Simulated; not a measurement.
# CO2 (Cmce): what size, symmetry and threads cost in G0W0, part 2 of 2

How does the cost of G0W0 grow with the cell? The test case is CO2 (Cmce).

G0W0 on LDA, plane waves, PAW. Known limits of the many-body steps: not at the basis limit; coarse k mesh.

So far. Step 10 (48 atoms (2×2×2 cells), 2×2×1 mesh): The gap on the mesh goes from 6.37 eV to 9.97 eV, a correction of +3.60 eV. Between the two edge states, bare exchange in place of the xc potential would open the gap by 10.32 eV, and correlation takes back 6.72 eV.

**11. 96 atoms (4×2×2 cells), 1×2×1 mesh**

input.yaml

```yaml
crystal:
  lattice:
    - [10.54364492, -9.54951248, 0.0]
    - [5.27182246, 4.77475624, 0.0]
    - [0.0, 0.0, 13.17434982]
  atoms:
    - { symbol: C, position: [0.0, 0.0, 0.0] }
    - { symbol: C, position: [0.125, 0.25, 0.25] }
    - { symbol: O, position: [0.2013159481, 0.0973681038, 0.44720414] }
    - { symbol: O, position: [0.0486840519, 0.4026318962, 0.05279586] }
    - { symbol: O, position: [0.1736840519, 0.1526318962, 0.19720414] }
    - { symbol: O, position: [0.0763159481, 0.3473681038, 0.30279586] }
    - { symbol: C, position: [0.0, 0.0, 0.5] }
    - { symbol: C, position: [0.125, 0.25, 0.75] }
    - { symbol: O, position: [0.2013159481, 0.0973681038, 0.94720414] }
    - { symbol: O, position: [0.0486840519, 0.4026318962, 0.55279586] }
    - { symbol: O, position: [0.1736840519, 0.1526318962, 0.69720414] }
    - { symbol: O, position: [0.0763159481, 0.3473681038, 0.80279586] }
    - { symbol: C, position: [0.0, 0.5, 0.0] }
    - { symbol: C, position: [0.125, 0.75, 0.25] }
    - { symbol: O, position: [0.2013159481, 0.5973681038, 0.44720414] }
    - { symbol: O, position: [0.0486840519, 0.9026318962, 0.05279586] }
    - { symbol: O, position: [0.1736840519, 0.6526318962, 0.19720414] }
    - { symbol: O, position: [0.0763159481, 0.8473681038, 0.30279586] }
    - { symbol: C, position: [0.0, 0.5, 0.5] }
    - { symbol: C, position: [0.125, 0.75, 0.75] }
    - { symbol: O, position: [0.2013159481, 0.5973681038, 0.94720414] }
    - { symbol: O, position: [0.0486840519, 0.9026318962, 0.55279586] }
    - { symbol: O, position: [0.1736840519, 0.6526318962, 0.69720414] }
    - { symbol: O, position: [0.0763159481, 0.8473681038, 0.80279586] }
    - { symbol: C, position: [0.25, 0.0, 0.0] }
    - { symbol: C, position: [0.375, 0.25, 0.25] }
    - { symbol: O, position: [0.4513159481, 0.0973681038, 0.44720414] }
    - { symbol: O, position: [0.2986840519, 0.4026318962, 0.05279586] }
    - { symbol: O, position: [0.4236840519, 0.1526318962, 0.19720414] }
    - { symbol: O, position: [0.3263159481, 0.3473681038, 0.30279586] }
[... 60 atom lines left out ...]
    - { symbol: C, position: [0.75, 0.5, 0.5] }
    - { symbol: C, position: [0.875, 0.75, 0.75] }
    - { symbol: O, position: [0.9513159481, 0.5973681038, 0.94720414] }
    - { symbol: O, position: [0.7986840519, 0.9026318962, 0.55279586] }
    - { symbol: O, position: [0.9236840519, 0.6526318962, 0.69720414] }
    - { symbol: O, position: [0.8263159481, 0.8473681038, 0.80279586] }
kpoints:
  mp_grid: { grid: [1, 2, 1] }
hamiltonian:
  xc: lda
scf:
  occupations: { method: fixed }
gw:
  n_empty_bands: 1392
  ecut_chi: 60.0
  qp_bands: [v1, c1]
  qp_kpoints: band_edges
  screening: { model: contour_deformation }
```

Run with:

```sh
dft run input.yaml --threads 16 --pin off --max-ram 36864MiB --backend cpu --events-out ev --progress --plain --runs-dir out
```

Run time: 5.4 min. Hardware: 16 threads of Arm Neoverse V2, shared host; peak memory 21 GiB.

This step gave:

```yaml
bands_summed: 1648
rpa_eps_infinity_on_this_mesh_eigenvalues: 1.728, 2.015, 2.211
plane_waves_in_the_screening_matrix: 1423
g0w0_gap_on_the_mesh: 9.974 eV
k_of_the_valence_top: 0, 0, 0
k_of_the_conduction_bottom: 0, 0, 0
starting_gap_on_the_mesh: 6.375 eV
least_direct_g0w0_gap_on_the_computed_points: 9.974 eV
```

The gap on the mesh goes from 6.37 eV to 9.97 eV, a correction of +3.60 eV. Between the two edge states, bare exchange in place of the xc potential would open the gap by 10.32 eV, and correlation takes back 6.72 eV.

**12. 192 atoms (4×4×2 cells), 1×1×1 mesh**

input.yaml

```yaml
crystal:
  lattice:
    - [10.54364492, -9.54951248, 0.0]
    - [10.54364492, 9.54951248, 0.0]
    - [0.0, 0.0, 13.17434982]
  atoms:
    - { symbol: C, position: [0.0, 0.0, 0.0] }
    - { symbol: C, position: [0.125, 0.125, 0.25] }
    - { symbol: O, position: [0.2013159481, 0.0486840519, 0.44720414] }
    - { symbol: O, position: [0.0486840519, 0.2013159481, 0.05279586] }
    - { symbol: O, position: [0.1736840519, 0.0763159481, 0.19720414] }
    - { symbol: O, position: [0.0763159481, 0.1736840519, 0.30279586] }
    - { symbol: C, position: [0.0, 0.0, 0.5] }
    - { symbol: C, position: [0.125, 0.125, 0.75] }
    - { symbol: O, position: [0.2013159481, 0.0486840519, 0.94720414] }
    - { symbol: O, position: [0.0486840519, 0.2013159481, 0.55279586] }
    - { symbol: O, position: [0.1736840519, 0.0763159481, 0.69720414] }
    - { symbol: O, position: [0.0763159481, 0.1736840519, 0.80279586] }
    - { symbol: C, position: [0.0, 0.25, 0.0] }
    - { symbol: C, position: [0.125, 0.375, 0.25] }
    - { symbol: O, position: [0.2013159481, 0.2986840519, 0.44720414] }
    - { symbol: O, position: [0.0486840519, 0.4513159481, 0.05279586] }
    - { symbol: O, position: [0.1736840519, 0.3263159481, 0.19720414] }
    - { symbol: O, position: [0.0763159481, 0.4236840519, 0.30279586] }
    - { symbol: C, position: [0.0, 0.25, 0.5] }
    - { symbol: C, position: [0.125, 0.375, 0.75] }
    - { symbol: O, position: [0.2013159481, 0.2986840519, 0.94720414] }
    - { symbol: O, position: [0.0486840519, 0.4513159481, 0.55279586] }
    - { symbol: O, position: [0.1736840519, 0.3263159481, 0.69720414] }
    - { symbol: O, position: [0.0763159481, 0.4236840519, 0.80279586] }
    - { symbol: C, position: [0.0, 0.5, 0.0] }
    - { symbol: C, position: [0.125, 0.625, 0.25] }
    - { symbol: O, position: [0.2013159481, 0.5486840519, 0.44720414] }
    - { symbol: O, position: [0.0486840519, 0.7013159481, 0.05279586] }
    - { symbol: O, position: [0.1736840519, 0.5763159481, 0.19720414] }
    - { symbol: O, position: [0.0763159481, 0.6736840519, 0.30279586] }
[... 156 atom lines left out ...]
    - { symbol: C, position: [0.75, 0.75, 0.5] }
    - { symbol: C, position: [0.875, 0.875, 0.75] }
    - { symbol: O, position: [0.9513159481, 0.7986840519, 0.94720414] }
    - { symbol: O, position: [0.7986840519, 0.9513159481, 0.55279586] }
    - { symbol: O, position: [0.9236840519, 0.8263159481, 0.69720414] }
    - { symbol: O, position: [0.8263159481, 0.9236840519, 0.80279586] }
kpoints:
  mp_grid: { grid: [1, 1, 1] }
hamiltonian:
  xc: lda
scf:
  occupations: { method: fixed }
gw:
  n_empty_bands: 2784
  ecut_chi: 60.0
  qp_bands: [v1, c1]
  qp_kpoints: band_edges
  screening: { model: contour_deformation }
```

Run time: 15 min. Hardware: 16 threads; peak memory 29 GiB; 3.9 h of CPU time.

Numbers from this step:

* bands summed: 3296
* RPA ε∞ on this mesh (eigenvalues): 1.728, 2.015, 2.211
* plane waves in the screening matrix: 2797
* G0W0 gap on the mesh: 9.974 eV
* k of the valence top: 0, 0, 0
* k of the conduction bottom: 0, 0, 0
* starting gap on the mesh: 6.375 eV
* least direct G0W0 gap on the computed points: 9.974 eV

The gap on the mesh goes from 6.37 eV to 9.97 eV, a correction of +3.60 eV. Between the two edge states, bare exchange in place of the xc potential would open the gap by 10.32 eV, and correlation takes back 6.72 eV.

**13. The runs together**

A supercell on the folded mesh samples the same points as the primitive cell, so the gap should stay. Times are wall times on shared hardware, named with each run.

```
                    run   mesh  irreducible k  bands  screening plane waves  threads  gap (eV)     time  CPU time  host memory (GiB)
  6 atoms (1×1×1 cells)  4×4×2             14    103                     89       16     9.974      3 s      31 s               0.66
            no symmetry  4×4×2             20    103                     89       16     9.974      6 s      66 s                1.1
               1 thread  4×4×2             14    103                     89        1     9.974     21 s      21 s               0.31
              2 threads  4×4×2             14    103                     89        2     9.974     11 s      22 s               0.32
              4 threads  4×4×2             14    103                     89        4     9.974    6.4 s      23 s               0.38
              8 threads  4×4×2             14    103                     89        8     9.974    3.9 s      25 s               0.49
 12 atoms (2×1×1 cells)  2×4×2             12    206                    181       16     9.974    8.6 s   1.9 min                1.7
 24 atoms (2×2×1 cells)  2×2×2              6    412                    357       16     9.974     21 s   4.7 min                3.5
 48 atoms (2×2×2 cells)  2×2×1              3    824                    717       16     9.974     59 s    13 min                7.1
 96 atoms (4×2×2 cells)  1×2×1              2   1648                   1423       16     9.974  5.4 min    68 min                 21
192 atoms (4×4×2 cells)  1×1×1              1   3296                   2797       16     9.974   15 min     3.9 h                 29
```

**14. Outcome**

```json
{
  "6 atoms (1×1×1 cells)": "3 s, gap 9.97 eV",
  "no symmetry": "6 s, gap 9.97 eV",
  "1 thread": "21 s, gap 9.97 eV",
  "2 threads": "11 s, gap 9.97 eV",
  "4 threads": "6.4 s, gap 9.97 eV",
  "8 threads": "3.9 s, gap 9.97 eV",
  "12 atoms (2×1×1 cells)": "8.6 s, gap 9.97 eV",
  "24 atoms (2×2×1 cells)": "21 s, gap 9.97 eV",
  "48 atoms (2×2×2 cells)": "59 s, gap 9.97 eV",
  "96 atoms (4×2×2 cells)": "5.4 min, gap 9.97 eV",
  "192 atoms (4×4×2 cells)": "15 min, gap 9.97 eV"
}
```

**Reading.** From 6 to 192 atoms the gap stays within 0.001 eV, while the time grows 304-fold. Over the last step it grows as about the power 1.5 of the size; fewer k points offset part of the fourth-power cost of the screening. Without symmetry the mesh holds 20 points in place of 14, the run takes 2.0 times as long and the gap changes by +0.0001 eV. Going from 1 to 16 threads speeds the run 7.1-fold, an efficiency of about 44 %. The host was shared, so single times are good to a factor of about two.

[Paths, hosts, dates, memory and timing lines, banners, echoed tables and standing remarks are left out of the program output.]

[Logs are printed without paths, hosts, clocks, repeated set-up lines and the standing remarks that a program may print on its own settings, such as how far it seeks lower states.]

[Runs of the session that timed out or met a known fault of the program may be left out.]

[Cells called generated may have been cut or substituted from an entry of the Crystallography Open Database or the Materials Project.]

[Hosts, paths, dates, database ids (printed as entryN), source tags and the programs' standing remarks are cut or masked in the printed files.]
